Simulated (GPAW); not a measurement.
# Angle-resolved view of the (100) face of wurtzite CdS (8-atom slab), part 2 of 3

Wanted: the bands by layer, the work function or ionisation potential, and valence spectra of the (100) face of wurtzite CdS (8-atom slab). Spin–orbit coupling is left out of the bands unless a step names it.

GPAW 26.7.0; DFT, PBEsol, PAW datasets of GPAW, plane waves, scalar-relativistic.

So far, gap on the k-mesh (eV): step 2 (relaxing the atoms) 1.58.

**3. Layer-resolved bands, DOS and potential**

This is the main run. States are solved along the surface zone's path and weighed by where they lie along the normal, since photoemission sees the top layers.

Input file run.py:

```python
import json
import numpy as np
from ase import Atoms
from ase.parallel import paropen
from gpaw import GPAW, PW, FermiDirac, Mixer, MixerDif, setup_paths

setup_paths.insert(0, '.')
atoms = Atoms(['Cd', 'S', 'Cd', 'S', 'Cd', 'S', 'Cd', 'S'],
              cell=[[4.15, 0.0, 0.0], [0.0, 6.737, 0.0], [0.0, 0.0, 17.792007]],
              scaled_positions=[[0.5, 0.462423, 0.596792], [0.5, 0.12776, 0.644771], [1.0, 0.019836, 0.57926], [1.0, 0.640424, 0.560409], [1.0, 0.519836, 0.42074], [1.0, 0.140424, 0.439591], [0.5, -0.037577, 0.403208], [0.5, 0.62776, 0.355229]],
              pbc=(True, True, True))
params = dict(mode=PW(420),
              xc='PBEsol',
              kpts={'size': (6, 4, 1), 'gamma': True},
              occupations=FermiDirac(0.02),
              nbands=-14,
              maxiter=200,
              txt='gs.txt',
              mixer=Mixer(0.05, 8, 80))
atoms.calc = calc = GPAW(**params)
atoms.get_potential_energy()
ef = calc.get_fermi_level()
nk, ns = len(calc.get_ibz_k_points()), calc.get_number_of_spins()
out = dict(free=atoms.get_potential_energy(force_consistent=True), ef=ef, nel=calc.get_number_of_electrons(), cell=atoms.cell[:], frac=atoms.get_scaled_positions(wrap=False),
           eig=[[calc.get_eigenvalues(k, s) for k in range(nk)] for s in range(ns)], forces=atoms.get_forces(apply_constraint=False))
out['v'] = calc.get_electrostatic_potential().mean(axis=(0, 1))
out['site_potential'] = calc.get_atomic_electrostatic_potentials()
dos = calc.dos(shift_fermi_level=False)
e = ef + np.arange(-30, 12, 0.05)
out['e'], out['dos'] = e - ef, dos.raw_dos(e, width=0.12)
kpts = [[0.5, 0.0, 0.0], [0.464286, 0.0, 0.0], [0.428571, 0.0, 0.0], [0.392857, 0.0, 0.0], ..., [0.5, 0.05, 0.0]]  # list cut here
bands = calc.fixed_density(kpts=kpts, symmetry='off', txt='bands.txt', convergence={'bands': -3})
out['band_e'] = [[bands.get_eigenvalues(k, s) for k in range(len(kpts))] for s in range(ns)]
bands.write('bands.gpw', mode='all')
with paropen('out.json', 'w') as f:
    json.dump(out, f, default=lambda a: a.tolist())
```

Started as:

```console
gpaw-setup -f PBEsol Cd > setup.log
gpaw-setup -f PBEsol S > setup.log
OMP_NUM_THREADS=1 mpirun -n 4 gpaw python run.py > run.log
```

Numbers of over 12 decimals in the logs are rounded to 6 here.

The program printed:

```text
__  _  _
 | _ |_)|_||  |
 |__||  | ||/\| - 26.7.0

units:  Angstrom and eV
cores:  4
OpenMP: True

Versions:

Paths:

Git-hashes:

OMP_NUM_THREADS: 1

Environment variables:
  GPAW_CPUPY:          False
  GPAW_DEBUG:          False
  GPAW_MPI_BACKEND:    cgpaw
  GPAW_MPI_OPTIONS:    None
  GPAW_NO_C_EXTENSION: False
  GPAW_NO_GPU_MPI:     False
  GPAW_TRACE:          False
  GPAW_USE_GPUS:       False

Input parameters:
  mode=PW(ecut=420.0),
  kpts=MonkhorstPack(size=(6, 4, 1), gamma=True),
  maxiter=200,
  mixer=Pulay(name='pulay', nmaxold=8, beta=0.05, weight=80, sigma=0.015, g_ss=None),
  nbands=-14,
  occupations=Occupations(name='fermi-dirac', width=0.02, fixmagmom=False),
  xc=XC(name='PBEsol')

Diagonalizing LCAO Hamiltonian
Converting LCAO to pw mode
     .---------.
    /|         |
   / |         |
  /  |         |
 *   |         |
 |   |         |
 |   |         |
 |   |         |
 |   |         |
 |   |         |
 |   |         |
 |  S| SCd     |
 |   |         |
 Cd  |    Cd   |
 |   |         |
 | Cd|         |
 |S  |   S     |
 |   |         |
 |   |         |
 |   |         |
 |   |         |
 |   |         |
 |   .---------.
 |  /         /
 | /         /
 |/         /
 *---------*

Atoms  # Å, Bohr magnetons
|   | symbol |        x |         y |         z |    initial magnetic moments |
|---|--------|----------|-----------|-----------|-----------------------------|
| 0 |     Cd | 2.075000 |  3.115344 | 10.618127 | ( 0.0000,  0.0000,  0.0000) |
| 1 |      S | 2.075000 |  0.860719 | 11.471770 | ( 0.0000,  0.0000,  0.0000) |
| 2 |     Cd | 4.150000 |  0.133635 | 10.306198 | ( 0.0000,  0.0000,  0.0000) |
| 3 |      S | 4.150000 |  4.314536 |  9.970801 | ( 0.0000,  0.0000,  0.0000) |
| 4 |     Cd | 4.150000 |  3.502135 |  7.485809 | ( 0.0000,  0.0000,  0.0000) |
| 5 |      S | 4.150000 |  0.946036 |  7.821206 | ( 0.0000,  0.0000,  0.0000) |
| 6 |     Cd | 2.075000 | -0.253156 |  7.173880 | ( 0.0000,  0.0000,  0.0000) |
| 7 |      S | 2.075000 |  4.229219 |  6.320237 | ( 0.0000,  0.0000,  0.0000) |

Unit cell  # Å
| periodic |        x |        y |         z |   lengths |    angles |
|----------|----------|----------|-----------|-----------|-----------|
|      yes | 4.150000 | 0.000000 |  0.000000 |  4.150000 | 90.000000 |
|      yes | 0.000000 | 6.737000 |  0.000000 |  6.737000 | 90.000000 |
|      yes | 0.000000 | 0.000000 | 17.792007 | 17.792007 | 90.000000 |

Number of symmetries: 2
Symmetry operations  # r_c * U_cc + t_c -> r_c
|   | kind |            matrix            |
|---|------|------------------------------|
| 0 |  E   |  1, 0, 0,  0, 1, 0,  0, 0, 1 |
| 1 |  σ   | -1, 0, 0,  0, 1, 0,  0, 0, 1 |

BZ-sampling:
  Number of BZ points: 24
  Number of IBZ points: 12

  Monkhorst-Pack size: [6, 4, 1]
  Monkhorst-Pack shift: [0.083333, 0.125, 0.0]

K-points  # in reciprocal-cell coordinates
|     |                                coordinates |     weight |
|-----|--------------------------------------------|------------|
|   0 | (  0.00000000,   0.00000000,   0.00000000) | 0.04166667 |
|   1 | (  0.00000000,   0.25000000,   0.00000000) | 0.08333333 |
|   2 | (  0.00000000,   0.50000000,   0.00000000) | 0.04166667 |
|   3 | (  0.16666667,   0.00000000,   0.00000000) | 0.08333333 |
|   4 | (  0.16666667,   0.25000000,   0.00000000) | 0.16666667 |
|   5 | (  0.16666667,   0.50000000,   0.00000000) | 0.08333333 |
|   6 | (  0.33333333,   0.00000000,   0.00000000) | 0.08333333 |
|   7 | (  0.33333333,   0.25000000,   0.00000000) | 0.16666667 |
|   8 | (  0.33333333,   0.50000000,   0.00000000) | 0.08333333 |
|   9 | (  0.50000000,   0.00000000,   0.00000000) | 0.04166667 |
| ... |                                            |            |
|  11 | (  0.50000000,   0.50000000,   0.00000000) | 0.04166667 |

Plane wave coefficients: 9750
Cutoff: 420.0 eV

Spin-components: 1 (collinear spins)
Bands:           50
Projectors:      44
Spin-degeneracy: 2
Datatype:        complex128

  Storage: CPU
  Wave functions: 92_822_400 bytes (23_205_600 per core)
  Projectors: 51_980_544 bytes (12_995_136 per core)

Parallelization:
  kpt:    4
  domain: 1
  band:   1

Density:
  Valence electrons: 72.0
  Components: 1
  Grid points: [20 32 90]
  Charge: 0.0  # |e|

Potential:
  Grid points: [20 32 90]

species:
  Cd:
    name:    Cadmium
    Z:       48.0
    valence: 12
    core:    36
    charge:  0.0  # [|e|]
    compensation charges:
      type: gauss
      rc: 0.38  # [Å]
      lmax: 2
    cutoffs:
      filter: 2.12  # [Å]
      core: 2.62  # [Å]
    projectors
    | kind |    occ | energy [eV] | rcut [Å] |
    |------|--------|-------------|----------|
    |   5s |  2.000 |      -5.696 |    1.191 |
    |   5p |  0.000 |      -1.145 |    1.228 |
    |   4d | 10.000 |     -11.735 |    1.164 |
    |    s |        |      21.516 |    1.191 |
    |    p |        |      26.066 |    1.228 |
    |    d |        |      15.476 |    1.164 |

    Using partial waves for Cd as LCAO basis

  S:
    name:    Sulfur
    Z:       16.0
    valence: 6
    core:    10
    charge:  0.0  # [|e|]
    compensation charges:
      type: gauss
      rc: 0.24  # [Å]
      lmax: 2
    cutoffs:
      filter: 1.77  # [Å]
      core: 1.66  # [Å]
    projectors
    | kind |    occ | energy [eV] | rcut [Å] |
    |------|--------|-------------|----------|
    |   3s |  2.000 |     -17.192 |    0.974 |
    |   3p |  4.000 |      -6.978 |    0.979 |
    |    s |        |      10.020 |    0.974 |
    |    p |        |      20.234 |    0.979 |
    |    d |        |       0.000 |    0.900 |

    Using partial waves for S as LCAO basis

Reference energy: -651770.038718  # eV

eigensolver:
  PPCG
  Converge bands: occupied
  niter=2

density mixing:
  Pulay-Mixer
  Linear mixing parameters: 0.05
  Old densities: 8
  Fourier metric: weight=80, sigma=0.015

occupation numbers:
  Fermi-Dirac:
    width: 0.0200  # eV

poisson solver:
  ecut: 3360.0  # eV

xc functional:
  name: PBEsol with 2 nearest neighbor stencil

Initialization done in: 1.308 s

convergence criteria:
- Maximum [total energy] change in last 3 cyles: 0.0005 eV / valence electron
- Maximum integral of absolute [dens]ity change: 0.0001 electrons / valence electron
- Maximum integral of absolute [eigenst]ate change: 4e-08 eV^2 / valence electron
maximum number of iterations: 200

SCF iterations
|iter     |     time |      energy | eigst |  dens |
|---------|----------|-------------|-------|-------|
|iter:   1|       0s |  -28.800073 | -0.43 |       |
|iter:   2|       2s |  -28.291118 | -1.70 | -1.11 |
|iter:   3|       4s |  -26.628363 | -1.27 | -1.16 |
|iter:   4|       6s |  -26.548242 | -2.16 | -1.46 |
|iter:   5|       8s |  -26.486358 | -2.29 | -1.53 |
|iter:   6|      10s |  -26.473732 | -3.44 | -1.80 |
|iter:   7|      12s |  -26.456180c| -3.32 | -1.84 |
|iter:   8|      14s |  -26.456080c| -4.29 | -2.46 |
|iter:   9|      16s |  -26.455232c| -4.20 | -2.71 |
|iter:  10|      18s |  -26.455244c| -5.30 | -3.14 |
|iter:  11|      20s |  -26.455230c| -5.43 | -3.17 |
|iter:  12|      22s |  -26.455228c| -6.68 | -3.58 |
|iter:  13|      24s |  -26.455233c| -6.70 | -3.61 |
|iter:  14|      26s |  -26.455233c| -7.41c| -4.08c|

Converged in 14 steps
SCF loop duration: 27.836 s (1.988 s/step)
Energy contributions relative to reference atoms: (reference = -651770.038718)

Energy contributions:
  Kinetic:          61.760928
  Coulomb:         -56.854493
  Zero:              0.757144
  External:          0.000000
  Xc:              -32.118812
  Entropy:          -0.000000
  Spinorbit:         0.000000
  ----------------------------
  Free energy:     -26.455233
  Extrapolated:    -26.455233

dipole moment: (-53.945336, -8.092306, -0.000161)  # |e|*Ang

Fermi level: -1.643
Eigenvalues  # (at kpt = [0.000, 0.000, 0.000])
| band index |      eig [eV] | occ [0-2] |
|------------|---------------|-----------|
|          0 |       -14.529 |     2.000 |
|        ... |               |           |
|         28 |        -4.003 |     2.000 |
|         29 |        -3.385 |     2.000 |
|         30 |        -3.015 |     2.000 |
|         31 |        -2.976 |     2.000 |
|         32 |        -2.774 |     2.000 |
|         33 |        -2.532 |     2.000 |
|         34 |        -2.485 |     2.000 |
|         35 |        -2.144 |     2.000 |
|         36 |        -0.562 |     0.000 |
|         37 |         0.562 |     0.000 |
|         38 |         1.330 |     0.000 |
|         39 |         1.417 |     0.000 |
|         40 |         2.664 |     0.000 |
|         41 |         2.691 |     0.000 |
|         42 |         3.290 |     0.000 |
|         43 |         3.608 |     0.000 |
|        ... |               |           |
|         49 |         5.180 |     0.000 |

Gap: 1.582 eV
Transition (v -> c):
  (s=0, k=0, n=35, [0.00, 0.00, 0.00]) -> (s=0, k=0, n=36, [0.00, 0.00, 0.00])
No difference between direct/indirect transitions

Forces  # eV/Ang
|       x |        y |        z |
|---------|----------|----------|
| 0.00000 | -0.02140 | -0.00100 |  # Cd   0
| 0.00000 |  0.00731 | -0.00029 |  # S    1
| 0.00000 |  0.00188 | -0.00037 |  # Cd   2
| 0.00000 |  0.01477 | -0.00116 |  # S    3
| 0.00000 |  0.00188 |  0.00037 |  # Cd   4
| 0.00000 |  0.01477 |  0.00116 |  # S    5
| 0.00000 | -0.02140 |  0.00100 |  # Cd   6
| 0.00000 |  0.00731 |  0.00029 |  # S    7

Force computation time: 0.405  # s
```

Wall time 4.8 min (4 MPI ranks of Arm Neoverse V2, shared host).

Numbers from this step:

* Fermi energy: -1.643 eV
* ionisation potential, upper face: 5.941 eV
* ionisation potential, lower face: 5.941 eV

A(k,E), total over k along the path and E. Zero: valence-band maximum.

Ten even steps from '0' (0.1 eV⁻¹) to '9' (10.3 eV⁻¹), each cell a mean:
```
111110112110001110001122221111
111223221122222222222222233321
332222210000000012333322211233
222211112222222233222222222222
000010011111122220000000000000
000000100001110000000000000000
000000011110000000000000000000
000000000000000000000000000000
000000000000000000000000000000
000000122222211110000000000000
222334444444444443332211111112
333323222233334444544566655433
432211111111221122233444443344
112222211111111221110000001111
222332222221111112220000000112
222111111111222222233210112222
222111111111000000001244433322
000000000000000000000000000000
000000000000000000000000000000
000000000000000000000000000000
222221111111100001111111112222
888888888888888888889999999988
```
Columns: k along the path (Å⁻¹) from 0 to 2.45 (not evenly spaced); rows upwards: E (eV) from -7.20 to 5.34.

A(k,E), top over k along the path and E. Zero: valence-band maximum.

Ten even steps from '0' (0.03 eV⁻¹) to '9' (2.57 eV⁻¹), each cell a mean:
```
111110112211011110001123222111
111223221122233333333333343321
333222221000000012444333222333
223221112223333333222223322222
000011111111122220000000000000
000000100001110000000000000000
000000011110000000000000000000
000000000000000000000000000000
000000000000000000000000000000
000001233333322211000000000000
333456666666677775443211122223
444444433333334445655678876544
543222111111221112345555555555
122332211111112221111000011111
223332222221111112210000000122
222111111111222222233210112222
222111100011000000001344433222
000000000000000000000000000000
000000000000000000000000000000
000000000000000000000000000000
222221111111100011111111122222
888888888888888888889999999988
```
Columns: k along the path (Å⁻¹) from 0 to 2.45 (not evenly spaced); rows upwards: E (eV) from -7.20 to 5.34.

A(k,E), middle over k along the path and E. Zero: valence-band maximum.

Ten even steps from '_' (0.03 eV⁻¹) to '@' (2.89 eV⁻¹), each cell a mean:
```
....::::..__....::::..______......______....::--::::........
::::::::--==--::::::::::::::::::::::::::::::::::::--====--::
==--------::::..__________________::------------::::::::====
------::....__........::::::::::----------------------------
________..____________....::----::..________________________
____________..________......________________________________
________________......______________________________________
____________________________________________________________
____________________________________________________________
____________....::::........________________________________
......::::----------------::::::::::::......____________....
::::::::....::::::::------==++++==--========++++++====--::::
--::::..............::::::::....::--::----==========--::----
......::----::..........................__________..::::....
::::--------------::::............::::::______________..::::
::::::::::..............::------------====--..........::::::
------::::................______________..--==++++====------
____________________________________________________________
____________________________________________________________
____________________________________________________________
::::::::..................______....................::::::::
%%%%%%%%%%%%%%%%%%%%%%%%%%%%%%%%%%%%@@@@@@@@@@@@@@@@@@@@%%%%
```
Columns: k along the path (Å⁻¹) from 0 to 2.45 (not evenly spaced); rows upwards: E (eV) from -7.20 to 5.34.

Peaks of A(k,E) at the labelled points: for each region the eleven nearest the zero at most, each over 6 % of that point's highest, and the highest may be left out; weight and spread sum the levels within three half widths or 0.3 eV, so near peaks share levels. Peaks of the spectral function, the first 40 of 109 rows:

```
point  weight on  E (eV)  A (1/eV)  weight near the peak  rms spread of levels (eV)
    X      total   -6.76     7.173                     8                       0.21
    X      total      -4      4.03                     3                      0.166
    X      total   -3.72     3.336                     3                      0.166
    X      total   -3.16     3.331                     2                      0.107
    X      total      -3     3.284                     2                      0.107
    X      total   -1.76     5.971                     4                      0.158
    X      total   -0.96     6.024                     3                      0.055
    X      total    3.78     6.054                     4                      0.131
    X      total    4.44     2.758                     1                          0
    X      total     4.9     2.635                     1                          0
    X        top   -7.18     3.053                 1.942                      0.149
    X        top   -6.74     1.895                 1.793                       0.21
    X        top   -3.96     0.991                  0.66                      0.152
    X        top   -3.16     1.066                 0.569                        0.1
    X        top   -1.78     2.157                 1.264                      0.133
    X        top   -0.96     2.176                 1.106                      0.056
    X        top    3.76     1.851                 1.109                      0.108
    X        top    4.44     0.686                 0.244                          0
    X        top     4.9     0.572                   0.2                          0
    X     middle   -4.06      1.44                 1.108                      0.174
    X     middle   -3.72      1.18                 1.108                      0.174
    X     middle   -2.98     1.117                  0.55                      0.087
    X     middle   -2.04     1.093                 0.972                      0.201
    X     middle   -1.64     1.208                 0.972                      0.201
    X     middle   -0.98     1.149                 0.525                       0.04
    X     middle    3.54     1.726                 1.471                      0.148
    X     middle    3.78     1.977                 1.471                      0.148
    X     middle    4.44     1.017                 0.372                          0
    X     middle     4.9     1.052                 0.418                          0
    Γ      total    -4.3     2.316                     1                          0
    Γ      total   -3.36     2.622                     2                      0.217
    Γ      total    -2.9     3.308                     2                      0.103
    Γ      total   -1.86     2.585                     1                          0
    Γ      total   -1.22     3.171                     3                      0.184
    Γ      total   -0.84       5.7                     4                       0.22
    Γ      total   -0.38     5.493                     4                      0.225
    Γ      total   -0.02     3.136                     3                      0.173
    Γ      total    1.58     2.298                     1                          0
    Γ      total     2.7     2.381                     1                          0
    Γ      total    3.52     4.114                     2                      0.044
```

(Part 2 of 3 ends here.)

[Logs are printed without paths, hosts, clocks, repeated set-up lines and the standing remarks that a program may print on its own settings, such as how far it seeks lower states.]

[Hosts, paths, dates, database ids (printed as entryN), source tags and the programs' standing remarks are cut or masked in the printed files.]

[Maps of the electrostatic potential energy from the unnamed code leave out the sawtooth potential of an applied field or a dipole correction, so their vacuum need not be flat; work functions include it.]
